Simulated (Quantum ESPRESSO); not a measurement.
# Band extrema and thermoelectric coefficients of SrCl2, part 3 of 5

Wanted: the gap, valleys, effective masses and constant-relaxation-time transport of SrCl2.

Quantum ESPRESSO 7.5; DFT LDA, scalar-relativistic, plane waves, GBRV ultrasoft pseudopotentials.

So far, gap on the ground-state mesh (eV): step 2 (a first look on a coarse mesh) 4.88; step 3 (relaxation) 5.10. The relaxed cell has a = 6.799 Å (conventional setting).

### 4. Ground state

The self-consistent density of the unstrained cell, on which its band runs build.

scf.in reads:

```
 &control
    calculation='scf',
    prefix='x',
    outdir='./tmp',
    pseudo_dir='./pseudo',
    tprnfor=.true.,
    tstress=.true.,
 /
 &system
    ibrav=0,
    nat=3,
    ntyp=2,
    ecutwfc=40.0,
    ecutrho=240.0,
    occupations='fixed',
    nbnd=14,
 /
 &electrons
    conv_thr=1.0d-12,
    mixing_beta=0.7,
    electron_maxstep=100,
 /
ATOMIC_SPECIES
 Sr     87.6200  Sr.upf
 Cl     35.4500  Cl.upf
CELL_PARAMETERS angstrom
     0.000000000    3.399473375    3.399473375
     3.399473375    0.000000000    3.399473375
     3.399473375    3.399473375    0.000000000
ATOMIC_POSITIONS crystal
 Sr     0.000000000   0.000000000   0.000000000
 Cl     0.250000000   0.250000000   0.250000000
 Cl     0.750000000   0.750000000   0.750000000
K_POINTS automatic
 6 6 6 0 0 0
```

On the command line:

```sh
> OMP_NUM_THREADS=1 mpirun -n 4 pw.x -nk 4 -in scf.in > scf.out
```

What it wrote:

```text
[banner, memory and clock lines left out]
Program PWSCF v.7.5

     Message from routine setup:
     using ibrav=0 with symmetry is DISCOURAGED, use correct ibrav instead

     G-vector sticks info

     bravais-lattice index     =            0
     lattice parameter (alat)  =       9.0850  a.u.
     unit-cell volume          =     530.2266 (a.u.)^3
     number of atoms/cell      =            3
     number of atomic types    =            2
     number of electrons       =        24.00
     number of Kohn-Sham states=           14
     kinetic-energy cutoff     =      40.0000  Ry
     charge density cutoff     =     240.0000  Ry
     scf convergence threshold =      1.0E-12
     mixing beta               =       0.7000
     number of iterations used =            8  plain     mixing
     Exchange-correlation=  SLA  PZ   NOGX NOGC
                           (   1   1   0   0   0   0   0)

     celldm(1)=   9.085012  celldm(2)=   0.000000  celldm(3)=   0.000000
     celldm(4)=   0.000000  celldm(5)=   0.000000  celldm(6)=   0.000000

     crystal axes: (cart. coord. in units of alat)
               a(1) = (   0.000000   0.707107   0.707107 )
               a(2) = (   0.707107   0.000000   0.707107 )
               a(3) = (   0.707107   0.707107   0.000000 )

     reciprocal axes: (cart. coord. in units 2 pi/alat)
               b(1) = ( -0.707107  0.707107  0.707107 )
               b(2) = (  0.707107 -0.707107  0.707107 )
               b(3) = (  0.707107  0.707107 -0.707107 )

     PseudoPot. # 1 for Sr read from file:
     ./pseudo/Sr.upf
     Pseudo is Ultrasoft + core correction, Zval = 10.0
     Using radial grid of  883 points,  6 beta functions with:
                l(1) =   0
                l(2) =   0
                l(3) =   1
                l(4) =   1
                l(5) =   2
                l(6) =   2
     Q(r) pseudized with  6 coefficients,  rinner =    1.400   1.400   1.400
                                                       1.400   1.400

     PseudoPot. # 2 for Cl read from file:
     ./pseudo/Cl.upf
     Pseudo is Ultrasoft + core correction, Zval =  7.0
     Using radial grid of  909 points,  6 beta functions with:
                l(1) =   0
                l(2) =   0
                l(3) =   1
                l(4) =   1
                l(5) =   2
                l(6) =   2
     Q(r) pseudized with  8 coefficients,  rinner =    1.300   1.300   1.300
                                                       1.300   1.300

     atomic species   valence    mass     pseudopotential
     Sr               10.00    87.62000     Sr( 1.00)
     Cl                7.00    35.45000     Cl( 1.00)

     48 Sym. Ops., with inversion, found

   Cartesian axes

     site n.     atom                  positions (alat units)
         1        Sr     tau(   1) = (   0.0000000   0.0000000   0.0000000  )
         2        Cl     tau(   2) = (   0.3535534   0.3535534   0.3535534  )
         3        Cl     tau(   3) = (   1.0606602   1.0606602   1.0606602  )

     number of k points=    16
                       cart. coord. in units 2pi/alat
        k(    1) = (   0.0000000   0.0000000   0.0000000), wk =   0.0092593
        k(    2) = (   0.1178511   0.1178511  -0.1178511), wk =   0.0740741
        k(    3) = (   0.2357023   0.2357023  -0.2357023), wk =   0.0740741
        k(    4) = (  -0.3535534  -0.3535534   0.3535534), wk =   0.0370370
        k(    5) = (   0.2357023   0.0000000  -0.0000000), wk =   0.0555556
        k(    6) = (   0.3535534   0.1178511  -0.1178511), wk =   0.2222222
        k(    7) = (  -0.2357023  -0.4714045   0.4714045), wk =   0.2222222
        k(    8) = (  -0.1178511  -0.3535534   0.3535534), wk =   0.2222222
        k(    9) = (   0.0000000  -0.2357023   0.2357023), wk =   0.1111111
        k(   10) = (   0.4714045   0.0000000  -0.0000000), wk =   0.0555556
        k(   11) = (  -0.1178511  -0.5892557   0.5892557), wk =   0.2222222
        k(   12) = (  -0.0000000  -0.4714045   0.4714045), wk =   0.1111111
        k(   13) = (  -0.7071068   0.0000000   0.0000000), wk =   0.0277778
        k(   14) = (  -0.2357023  -0.4714045   0.7071068), wk =   0.2222222
        k(   15) = (  -0.1178511  -0.3535534   0.5892557), wk =   0.2222222
        k(   16) = (  -0.7071068   0.2357023   0.0000000), wk =   0.1111111

     Dense  grid:    33319 G-vectors     FFT dimensions: (  45,  45,  45)

     Smooth grid:    18149 G-vectors     FFT dimensions: (  40,  40,  40)

     Check: negative core charge=   -0.000003

     Initial potential from superposition of free atoms

     starting charge      23.9729, renormalised to      24.0000

     negative rho (up, down):  9.203E-02 0.000E+00
     Starting wfcs are   21 randomized atomic wfcs

     per-process dynamical memory:    46.9 Mb

     Self-consistent Calculation

     iteration #  1     ecut=    40.00 Ry     beta= 0.70
     Davidson diagonalization with overlap
     ethr =  1.00E-02,  avg # of iterations =  3.6

     Threshold (ethr) on eigenvalues was too large:
     Diagonalizing with lowered threshold

     Davidson diagonalization with overlap
     ethr =  5.15E-04,  avg # of iterations =  1.5

     negative rho (up, down):  9.388E-02 0.000E+00

     total energy              =    -137.30553502 Ry
     estimated scf accuracy    <       0.11680697 Ry

     iteration #  2     ecut=    40.00 Ry     beta= 0.70
     Davidson diagonalization with overlap
     ethr =  4.87E-04,  avg # of iterations =  3.2

     negative rho (up, down):  9.367E-02 0.000E+00

     total energy              =    -137.34181834 Ry
     estimated scf accuracy    <       0.02844079 Ry

     iteration #  3     ecut=    40.00 Ry     beta= 0.70
     Davidson diagonalization with overlap
     ethr =  1.19E-04,  avg # of iterations =  2.2

     negative rho (up, down):  9.384E-02 0.000E+00

     total energy              =    -137.34648187 Ry
     estimated scf accuracy    <       0.00057000 Ry

     iteration #  4     ecut=    40.00 Ry     beta= 0.70
     Davidson diagonalization with overlap
     ethr =  2.38E-06,  avg # of iterations =  7.4

     negative rho (up, down):  9.379E-02 0.000E+00

     total energy              =    -137.34667018 Ry
     estimated scf accuracy    <       0.00015037 Ry

     iteration #  5     ecut=    40.00 Ry     beta= 0.70
     Davidson diagonalization with overlap
     ethr =  6.27E-07,  avg # of iterations =  3.1

     negative rho (up, down):  9.377E-02 0.000E+00

     total energy              =    -137.34668509 Ry
     estimated scf accuracy    <       0.00000911 Ry

     iteration #  6     ecut=    40.00 Ry     beta= 0.70
     Davidson diagonalization with overlap
     ethr =  3.79E-08,  avg # of iterations =  3.8

     negative rho (up, down):  9.376E-02 0.000E+00

     total energy              =    -137.34669056 Ry
     estimated scf accuracy    <       0.00000147 Ry

     iteration #  7     ecut=    40.00 Ry     beta= 0.70
     Davidson diagonalization with overlap
     ethr =  6.14E-09,  avg # of iterations =  3.6

     negative rho (up, down):  9.375E-02 0.000E+00

     total energy              =    -137.34669091 Ry
     estimated scf accuracy    <       0.00000009 Ry

     iteration #  8     ecut=    40.00 Ry     beta= 0.70
     Davidson diagonalization with overlap
     ethr =  3.72E-10,  avg # of iterations =  3.6

     negative rho (up, down):  9.374E-02 0.000E+00

     total energy              =    -137.34669093 Ry
     estimated scf accuracy    <       0.00000002 Ry

     iteration #  9     ecut=    40.00 Ry     beta= 0.70
     Davidson diagonalization with overlap
     ethr =  8.45E-11,  avg # of iterations =  2.7

     negative rho (up, down):  9.375E-02 0.000E+00

     total energy              =    -137.34669094 Ry
     estimated scf accuracy    <          9.5E-10 Ry

     iteration # 10     ecut=    40.00 Ry     beta= 0.70
     Davidson diagonalization with overlap
     ethr =  3.97E-12,  avg # of iterations =  3.1

     negative rho (up, down):  9.375E-02 0.000E+00

     total energy              =    -137.34669094 Ry
     estimated scf accuracy    <          3.7E-10 Ry

     iteration # 11     ecut=    40.00 Ry     beta= 0.70
     Davidson diagonalization with overlap
     ethr =  1.56E-12,  avg # of iterations =  2.2

     negative rho (up, down):  9.375E-02 0.000E+00

     total energy              =    -137.34669094 Ry
     estimated scf accuracy    <          4.7E-12 Ry

     iteration # 12     ecut=    40.00 Ry     beta= 0.70
     Davidson diagonalization with overlap
     ethr =  1.00E-13,  avg # of iterations =  2.7

     negative rho (up, down):  9.375E-02 0.000E+00

     total energy              =    -137.34669094 Ry
     estimated scf accuracy    <          2.8E-12 Ry

     iteration # 13     ecut=    40.00 Ry     beta= 0.70
     Davidson diagonalization with overlap
     ethr =  1.00E-13,  avg # of iterations =  1.0

     negative rho (up, down):  9.375E-02 0.000E+00

     total energy              =    -137.34669094 Ry
     estimated scf accuracy    <          1.8E-12 Ry

     iteration # 14     ecut=    40.00 Ry     beta= 0.70
     Davidson diagonalization with overlap
     ethr =  1.00E-13,  avg # of iterations =  1.0

     negative rho (up, down):  9.375E-02 0.000E+00

     End of self-consistent calculation

          k = 0.0000 0.0000 0.0000 (  2229 PWs)   bands (ev):

   -28.7995 -10.8704 -10.8704 -10.8704  -9.8140  -8.7629   1.2240   1.2240
     1.2240   3.3165   3.3165   3.3165   8.8671   9.4710

          k = 0.1179 0.1179-0.1179 (  2244 PWs)   bands (ev):

   -28.7982 -11.0439 -10.8760 -10.8760  -9.5677  -8.8313   1.3411   1.3411
     1.4536   2.9493   3.1379   3.1379   9.5061   9.7287

          k = 0.2357 0.2357-0.2357 (  2247 PWs)   bands (ev):

   -28.7954 -11.2682 -10.8870 -10.8870  -9.3220  -8.8273   1.6300   1.6300
     1.8862   2.3427   2.7603   2.7603  10.1081  10.3213

          k =-0.3536-0.3536 0.3536 (  2276 PWs)   bands (ev):

   -28.7940 -11.3514 -10.8925 -10.8925  -9.3300  -8.7149   1.8458   1.8458
     1.9867   2.1763   2.5146   2.5146  10.2022  10.2022

          k = 0.2357 0.0000-0.0000 (  2249 PWs)   bands (ev):

   -28.7977 -11.0840 -10.8838 -10.8838  -9.4787  -8.8650   1.2903   1.2903
     1.7307   2.4098   3.3326   3.3326   9.4734   9.8677

          k = 0.3536 0.1179-0.1179 (  2266 PWs)   bands (ev):

   -28.7954 -11.2454 -10.9245 -10.8959  -9.1947  -8.9284   1.4440   1.4500
     1.7559   2.2990   3.1256   3.1549   9.6714  10.3654

          k =-0.2357-0.4714 0.4714 (  2261 PWs)   bands (ev):

   -28.7935 -11.3150 -10.9975 -10.9003  -9.1734  -8.7856   1.3795   1.6056
     1.7408   2.7284   2.7424   2.9032   9.7631  10.3978

          k =-0.1179-0.3536 0.3536 (  2278 PWs)   bands (ev):

   -28.7940 -11.2802 -11.0093 -10.8926  -9.1597  -8.8357   1.3045   1.7896
     1.9868   2.3459   2.4441   3.2111   9.7572  10.3508

          k = 0.0000-0.2357 0.2357 (  2263 PWs)   bands (ev):

   -28.7963 -11.1733 -10.9335 -10.8804  -9.3029  -8.9040   1.2811   1.6301
     1.8962   2.3321   2.6962   3.3553   9.8030  10.0586

          k = 0.4714 0.0000-0.0000 (  2269 PWs)   bands (ev):

   -28.7940 -11.3506 -10.9104 -10.9104  -9.0558  -8.9472   1.0694   1.4671
     1.4671   2.9262   3.2876   3.2876   9.1540  11.0628

          k =-0.1179-0.5893 0.5893 (  2268 PWs)   bands (ev):

   -28.7926 -11.3760 -10.9974 -10.9159  -9.0670  -8.7974   0.7616   1.5271
     1.6241   3.0663   3.1591   3.4234   9.1464  10.8981

          k =-0.0000-0.4714 0.4714 (  2285 PWs)   bands (ev):

   -28.7926 -11.2435 -11.1637 -10.9070  -8.9936  -8.8464   0.9168   1.5168
     1.8798   2.6032   2.9601   3.4792   9.4893  10.7438

          k =-0.7071 0.0000 0.0000 (  2272 PWs)   bands (ev):

   -28.7921 -11.4498 -10.9236 -10.9236  -9.1454  -8.7024   0.5086   1.5865
     1.5865   3.2162   3.2162   3.6928   8.7934  10.7222

          k =-0.2357-0.4714 0.7071 (  2268 PWs)   bands (ev):

   -28.7935 -11.2934 -11.0316 -10.9057  -8.9759  -8.9625   1.2296   1.2962
     1.8392   2.6964   2.9012   3.3463   9.5189  10.4078

          k =-0.1179-0.3536 0.5893 (  2260 PWs)   bands (ev):

   -28.7926 -11.2545 -11.1470 -10.9131  -8.9917  -8.8480   1.0487   1.2311
     2.1855   2.3514   3.2211   3.3156   9.6303  10.5070

          k =-0.7071 0.2357 0.0000 (  2266 PWs)   bands (ev):

   -28.7921 -11.3383 -11.0801 -10.9242  -9.0092  -8.7926   0.7210   1.3085
     1.9325   2.7346   3.2851   3.6095   9.3187  10.7777

     highest occupied, lowest unoccupied level (ev):     3.6928    8.7934

!    total energy              =    -137.34669094 Ry
     estimated scf accuracy    <          2.5E-14 Ry

     The total energy is the sum of the following terms:
     one-electron contribution =     -25.73562748 Ry
     hartree contribution      =      22.01965227 Ry
     xc contribution           =     -37.18579203 Ry
     ewald contribution        =     -96.44492369 Ry

     convergence has been achieved in  14 iterations

     negative rho (up, down):  9.375E-02 0.000E+00

     Forces acting on atoms (cartesian axes, Ry/au):

     atom    1 type  1   force =    -0.00000000   -0.00000000    0.00000000
     atom    2 type  2   force =    -0.00000000   -0.00000000    0.00000000
     atom    3 type  2   force =    -0.00000000    0.00000000    0.00000000

     Total force =     0.000000     Total SCF correction =     0.000000

     Computing stress (Cartesian axis) and pressure

     negative rho (up, down):  9.375E-02 0.000E+00
          total   stress  (Ry/bohr**3)                   (kbar)     P=       -0.05
  -0.00000032  -0.00000000  -0.00000000           -0.05       -0.00       -0.00
  -0.00000000  -0.00000032  -0.00000000           -0.00       -0.05       -0.00
  -0.00000000  -0.00000000  -0.00000032           -0.00       -0.00       -0.05

     XML data file, charge density, pseudopotentials, collected wavefunctions
```

The job ended after 11 s (4 MPI ranks of Arm Neoverse N1, shared host; peak memory 0.09 GiB; 43 s of CPU time).

At this level the gap is 5.10 eV on the k-mesh of the self-consistent run, which can miss the band edges.

[end of part 3 of 5]

[Launcher and loader lines and one remark on files are left out of these logs.]

[Logs are printed without paths, hosts, clocks, repeated set-up lines and the standing remarks that a program may print on its own settings, such as how far it seeks lower states.]

[Hosts, paths, dates, database ids (printed as entryN), source tags and the programs' standing remarks are cut or masked in the printed files.]
